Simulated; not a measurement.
# Al_H (−1) in a 64-atom cell of AlH3 (Fd-3m)

One charge state (−1) of a antisite in AlH3 (Fd-3m), run in a cell of 64 host atoms with 1 H taken out and 1 Al put in.

Method: plane-wave PAW DFT, PBEsol and r2SCAN; relaxation and single points of a defect supercell at fixed charge in a uniform background.

Report form: the programs' logs are mostly left out.

## Step 1: Starting point

The cell holds 64 atoms: 17 Al and 47 H. Its edges and angles: a = 9.021 Å, b = 9.021 Å, c = 9.021 Å, α = 90.0°, β = 90.0°, γ = 90.0°. It derives from AlH3 (space group Fd-3m). Nearest the centre at fractional (0.500, 0.697, 0.500): Al32 at 0.00 Å, Al16 at 1.72 Å, Al6 at 1.72 Å, H58 at 2.36 Å, H48 at 2.36 Å, H42 at 2.36 Å, H64 at 2.36 Å, H20 at 2.51 Å. The cell carries charge −1.

Screening for the image-charge correction: ε∞ = 3.61, ε0 = 7.73, from a response run on this crystal (DFPT, PBEsol) at that run's own cell.

The cell's shortest repeat is 9.0 Å.

Spin is on, and the cell's moment is fixed at 1 μB.

## Step 2: Relaxation, PBEsol

Each atom starts 0.05 Å or so off its site in a random direction: a symmetric start keeps its symmetry, and would miss off-centre moves and Jahn–Teller distortions. Forces are taken at one point at (¼, ¼, ¼). The cell holds 1 electron more than the neutral one, with a uniform background that keeps it neutral on the whole. The electron count is odd, so at least one spin is unpaired; this run locks the moment at 1 μB.

File qm1_M1.relax/input.yaml:

```yaml
crystal:
  lattice:
    - [9.02102757, 0.0, 0.0]
    - [0.0, 9.02102757, 0.0]
    - [0.0, 0.0, 9.02102757]
  atoms:
    - { symbol: Al, position: [0.125, 0.375, 0.875] }
    - { symbol: Al, position: [0.125, 0.875, 0.375] }
    - { symbol: Al, position: [0.625, 0.375, 0.375] }
    - { symbol: Al, position: [0.625, 0.875, 0.875] }
    - { symbol: Al, position: [0.375, 0.125, 0.875] }
    - { symbol: Al, position: [0.375, 0.625, 0.375] }
    - { symbol: Al, position: [0.875, 0.125, 0.375] }
    - { symbol: Al, position: [0.875, 0.625, 0.875] }
[... 52 atom lines left out ...]
    - { symbol: H, position: [0.05329928, 0.25, 0.75] }
    - { symbol: H, position: [0.05329928, 0.75, 0.25] }
    - { symbol: H, position: [0.55329928, 0.25, 0.25] }
    - { symbol: H, position: [0.55329928, 0.75, 0.75] }
  supercell: [1, 1, 1]
  defects: [{ substitution: { at: 31, symbol: Al } }]
total_charge: -1
basis:
  ecutwfc: 420
  xc_grid: 2
hamiltonian:
  xc: pbesol
kpoints:
  mp_grid: { grid: [1, 1, 1], shift: [0.25, 0.25, 0.25] }
magnetization:
  spin_polarized: true
  initial_magnetization: 1
  spin_locking: { lock_magnetization: hard }
scf:
  occupations: { method: fixed }
  max_iter: 80
output:
  forces: true
  charged_corrections: { epsilon: 3.61, static_epsilon: 7.73 }
relax:
  f_tol: 0.02
  max_steps: 80
  random_displacement: { amplitude: 0.05, seed: 3761 }
checkpoint:
  write: "../qm1_M1.relax.run"
  compress: false
  write_wavefunctions: true
  write_every: 100000
```

Command:

```
dft run input.yaml --threads 4 --pin off --max-ram 7536MiB --backend cpu --events-out ev --progress --plain --runs-dir out
```

Elapsed: 88 s, on 4 threads of Arm Neoverse V1, shared host; peak memory 1.2 GiB; 5.7 min of CPU time.

Step by step:

```
step  energy less that of the first step (eV)  largest force component (eV/Å)
   1                                   0.0000                         16.3728
   2                                  -7.4503                          7.6104
   3                                  -9.5369                          4.8547
   4                                 -10.5070                          4.3960
   5                                 -11.4169                          2.7430
   6                                 -12.0055                          1.4180
   7                                 -12.3628                          0.9371
   8                                 -12.6312                          0.3514
   9                                 -12.7862                          0.2374
  10                                 -12.8300                          0.1782
  11                                 -12.8554                          0.0716
  12                                 -12.8546                          0.0868
  13                                 -12.8609                          0.0155
```

Relaxation step 12 was tried and not accepted.

The atoms that moved most (Å, from the sites as typed, ahead of the random displacement, the mean shift of all atoms taken out):

```
atom      dx      dy      dz  length
Al32  -0.267   1.693  -0.226   1.729
 H58   0.059   0.230   0.287   0.372
 H42   0.270   0.224   0.060   0.356
 Al6   0.159  -0.120   0.158   0.254
Al16  -0.124   0.008  -0.122   0.175
 H54   0.100   0.098   0.099   0.171
 H50  -0.060   0.129  -0.062   0.155
 H30   0.005  -0.131   0.000   0.131
```

The largest force component ends at 0.0155 eV/Å, within the tolerance of 0.02 eV/Å. The energy fell by 12.86 eV, counted from the randomly displaced start.

Neighbours of Al32 at the end:

```
atom  distance (Å)
 H42         1.991
 H58         2.006
 Al6         2.663
 H37         2.751
 H23         2.786
 H64         2.875
 H48         2.893
Al16         2.927
```

## Step 3: Levels and charges at this geometry

The relaxed structure is kept and the sampling changed to a 2×2×2 shifted mesh. This run also reports how far each state near the gap is spread, and the spin density at the nuclei.

The sampling is now a 2×2×2 shifted mesh.

File qm1_M1.point/input.yaml:

```yaml
crystal:
  checkpoint: "../qm1_M1.relax.run"
  host: checkpoint
total_charge: -1
basis:
  ecutwfc: 420
  xc_grid: 2
hamiltonian:
  xc: pbesol
kpoints:
  mp_grid: { grid: [2, 2, 2], shift: [0.5, 0.5, 0.5] }
magnetization:
  spin_polarized: true
  initial_magnetization: 1
  spin_locking: { lock_magnetization: hard }
scf:
  occupations: { method: fermi_dirac, width: 0.01 }
  max_iter: 80
output:
  forces: true
  eigenvalues: true
  charged_corrections:
    epsilon: 3.61
    static_epsilon: 7.73
    defect_position: [0.5, 0.696701, 0.5]
  eigenstates: { localisation: true }
  populations: true
  efg: {}
checkpoint:
  read: "../qm1_M1.relax.run"
  write: "../qm1_M1.point.run"
  compress: false
  write_wavefunctions: false
  write_every: 100000
```

Elapsed: 52 s, on 4 threads; peak memory 2.1 GiB.

Under PBEsol at a 2×2×2 shifted mesh the largest force component on this structure is 0.19 eV/Å, so it isn't at rest in these settings.

States next to the filling edge at the first k-point, on the run's own zero (eigenstates.tsv). The participation number counts the atoms that a state is spread over, of 64; bands count from 0.

```
spin  band  energy (eV)  occupation  participation  largest share on  share
down    43       -0.822        1.00           36.8               H62   0.05
down    44       -0.739        1.00           35.5               H30   0.07
down    45       -0.536        1.00           39.8              Al32   0.05
down    46       -0.378        1.00           38.7               H44   0.03
down    47        0.117        1.00           10.1              Al32   0.28
down    48        1.071        1.00           10.2              Al32   0.24
down    49        3.255        0.00           47.4              Al32   0.07
down    50        3.439        0.00           47.4              Al32   0.06
down    51        3.546        0.00           51.4              Al32   0.04
down    52        3.650        0.00           34.1              Al32   0.10
down    53        3.784        0.00           36.8              Al32   0.07
  up    44       -0.761        1.00           35.6               H30   0.07
  up    45       -0.571        1.00           38.5              Al32   0.06
  up    46       -0.396        1.00           38.7               H44   0.03
  up    47        0.033        1.00           10.7              Al32   0.27
  up    48        0.995        1.00           10.8              Al32   0.23
  up    49        3.151        1.00           42.4              Al32   0.09
  up    50        3.384        0.00           40.0              Al32   0.09
  up    51        3.468        0.00           49.4              Al32   0.05
  up    52        3.575        0.00           37.9              Al32   0.09
  up    53        3.697        0.00           37.2              Al32   0.07
  up    54        3.828        0.00           37.8               Al5   0.05
```

Valence electrons by atom (Löwdin), nearest atoms first, with the excess over far atoms of the same element, which can also hold differences between inequivalent host sites (the log counts sites from 0):

```
atom  distance from the centre (Å)  electrons  excess
Al16                          1.56      2.574   0.209
 Al6                          1.57      2.558   0.193
Al32                          1.73      2.921   0.556
 H58                          2.14      1.165  -0.038
 H42                          2.14      1.166  -0.038
 H64                          2.34      1.188  -0.015
 H48                          2.34      1.189  -0.015
 H24                          2.57      1.191  -0.013
```

The atoms' spheres hold 0.20 of the 1 μB, none over 0.03 μB.

Contact couplings A = (2/3) μ0 ge μB gN μN ρs / (2S h), for each element's most abundant magnetic isotope:

```
atom  isotope  distance from the centre (Å)  contact spin density (e/Å³)  A (MHz)
Al14     27Al                          4.79                         2.17    374.1
Al10     27Al                          3.88                         1.10    189.8
 Al2     27Al                          3.89                        0.951    164.2
Al16     27Al                          1.56                        0.788    136.0
 Al4     27Al                          3.86                        0.715    123.5
 Al8     27Al                          4.78                        0.703    121.5
 Al5     27Al                          5.22                        0.598    103.2
Al12     27Al                          3.86                        0.585    101.1
Al11     27Al                          5.65                        0.569     98.2
 Al1     27Al                          5.63                        0.566     97.8
```

## Step 4: Single point, r2SCAN

r2SCAN on the same structure is run to see how far the result rests on the functional, though not on the errors that semilocal functionals share; the sampling changes too, to one point at (¼, ¼, ¼), so differences hold both changes.

The sampling is now one point at (¼, ¼, ¼).

File qm1_M1.r2scan/input.yaml:

```yaml
crystal:
  checkpoint: "../qm1_M1.relax.run"
  host: checkpoint
total_charge: -1
basis:
  ecutwfc: 500
  xc_grid: 2
hamiltonian:
  xc: r2scan
kpoints:
  mp_grid: { grid: [1, 1, 1], shift: [0.25, 0.25, 0.25] }
magnetization:
  spin_polarized: true
  initial_magnetization: 1
  spin_locking: { lock_magnetization: hard }
scf:
  occupations: { method: fermi_dirac, width: 0.01 }
  max_iter: 80
output:
  forces: true
  eigenvalues: true
  charged_corrections:
    epsilon: 3.61
    static_epsilon: 7.73
    defect_position: [0.5, 0.696701, 0.5]
checkpoint:
  write: "../qm1_M1.r2scan.run"
  compress: false
  write_wavefunctions: false
  write_every: 100000
```

The job ended after 36 s (4 threads; peak memory 1.8 GiB).

Under r2SCAN at one point at (¼, ¼, ¼) the largest force component on this structure is 0.20 eV/Å, so it isn't at rest in these settings. Filled and empty levels lie 0.24 eV apart, against 0.13 eV under PBEsol at the same k-points.

The atoms' spheres hold 0.17 of the 1 μB, none over 0.03 μB.

## Step 5: One more run at this charge

A result that moves with a numerical setting isn't converged in it, so settings are changed against the first run's last step.

File qm1_M1.try0/input.yaml:

```yaml
crystal:
  lattice:
    - [9.02102757, 0.0, 0.0]
    - [0.0, 9.02102757, 0.0]
    - [0.0, 0.0, 9.02102757]
  atoms:
    - { symbol: Al, position: [0.12484877, 0.3701893, 0.87776237] }
    - { symbol: Al, position: [0.13142529, 0.88038338, 0.37388257] }
[... 3 atom lines left out ...]
    - { symbol: Al, position: [0.39322021, 0.61184546, 0.39182189] }
[... 9 atom lines left out ...]
    - { symbol: Al, position: [0.6118168, 0.62603508, 0.61075737] }
[... 3 atom lines left out ...]
    - { symbol: H, position: [0.50453277, 0.49011882, 0.29450197] }
[... 3 atom lines left out ...]
    - { symbol: H, position: [0.49888204, 0.49287614, 0.69918807] }
[... 7 atom lines left out ...]
    - { symbol: Al, position: [0.47094214, 0.88445347, 0.47427089] }
[... 1 atom line left out ...]
    - { symbol: H, position: [0.29605012, 0.48917801, 0.50247131] }
[... 5 atom lines left out ...]
    - { symbol: H, position: [0.70087755, 0.4928174, 0.49788907] }
[... 1 atom line left out ...]
    - { symbol: H, position: [0.28055517, 0.77489568, 0.45267136] }
[... 5 atom lines left out ...]
    - { symbol: H, position: [0.75116517, 0.74519268, 0.54463007] }
[... 5 atom lines left out ...]
    - { symbol: H, position: [0.26171481, 0.56425605, 0.26025958] }
[... 3 atom lines left out ...]
    - { symbol: H, position: [0.45380129, 0.77559436, 0.2811452] }
[... 5 atom lines left out ...]
    - { symbol: H, position: [0.54609292, 0.74460669, 0.75060308] }
  host:
    repeats: [1, 1, 1]
    atoms:
      - { symbol: Al, position: [0.125, 0.375, 0.875] }
      - { symbol: Al, position: [0.125, 0.875, 0.375] }
      # ... 62 more atoms of the perfect host
total_charge: -1
basis:
  ecutwfc: 420
  xc_grid: 2
hamiltonian:
  xc: pbesol
kpoints:
  mp_grid: { grid: [1, 1, 1], shift: [0.25, 0.25, 0.25] }
magnetization:
  spin_polarized: true
  initial_magnetization: 1
  spin_locking: { lock_magnetization: hard }
scf:
  occupations: { method: fermi_dirac, width: 0.05 }
  max_iter: 80
output:
  forces: true
  eigenvalues: true
  charged_corrections:
    epsilon: 3.61
    static_epsilon: 7.73
    defect_position: [0.5, 0.696701, 0.5]
```

Wall time 13 s (4 threads); peak memory 1.2 GiB; 52 s of CPU time.

The change under test: scf.occupations.method = "fermi_dirac" (was "fixed") and scf.occupations.width = 0.05. Keys that steer the run, such as step limits, occupations and the start, can differ too, as the input shows.

The energy moves by -0.009 eV against the sound run on this structure.

## Step 6: What came out

| Quantity | Value |
| --- | --- |
| charge | −1 |
| total moment | 1.00 μB, locked in the input |
| energy gained in the first finished relaxation of this state as set up | 12.86 eV, from the randomly displaced start |
| largest displacement from the ideal sites (PBEsol) | 1.73 Å |
| neighbours of Al32 (PBEsol) | H 1.99, H 2.01, Al 2.66, H 2.75, H 2.79, H 2.87, H 2.89, Al 2.93 Å |
| move of Al32 off its site | 1.73 Å |
| states at the filling edge | filled in part |

At charge −1 the cell relaxes by 12.86 eV from its start (a figure that depends in part on that start) in its first finished relaxation; after the last one (PBEsol) atoms stand up to 1.73 Å from the ideal sites. The energy fell by 12.861 eV from the randomly displaced start; against the sites as typed, Al32 ends farthest off, by 1.73 Å, once the mean shift is taken out. Al32 ends 1.73 Å from where it was put, so the defect's name tells the start alone. Under PBEsol at a 2×2×2 shifted mesh the largest force component on this structure is 0.19 eV/Å, so it isn't at rest in these settings. Under PBEsol at a 2×2×2 shifted mesh, some levels at the filling edge are filled in part, under a smearing of 0.01 eV. Under PBEsol the spin or a carrier reads as spread out; as far as it is, those hyperfine couplings shrink as the cell grows and aren't those of a centre alone. Keep in mind: PBEsol makes the gap too small and tends to spread out bound carriers; force components of up to 0.19 eV/Å remain in a run at the final settings.

[Logs are printed without paths, hosts, clocks, repeated set-up lines and the standing remarks that a program may print on its own settings, such as how far it seeks lower states.]

[Hosts, paths, dates, database ids (printed as entryN), source tags and the programs' standing remarks are cut or masked in the printed files.]

[A defect's name tells the site on which it was built; relaxed atoms can leave that site.]

[For some hosts the program warned that the k-mesh of the response run may be too coarse for force constants and the static dielectric constant; such warnings are not shown here.]
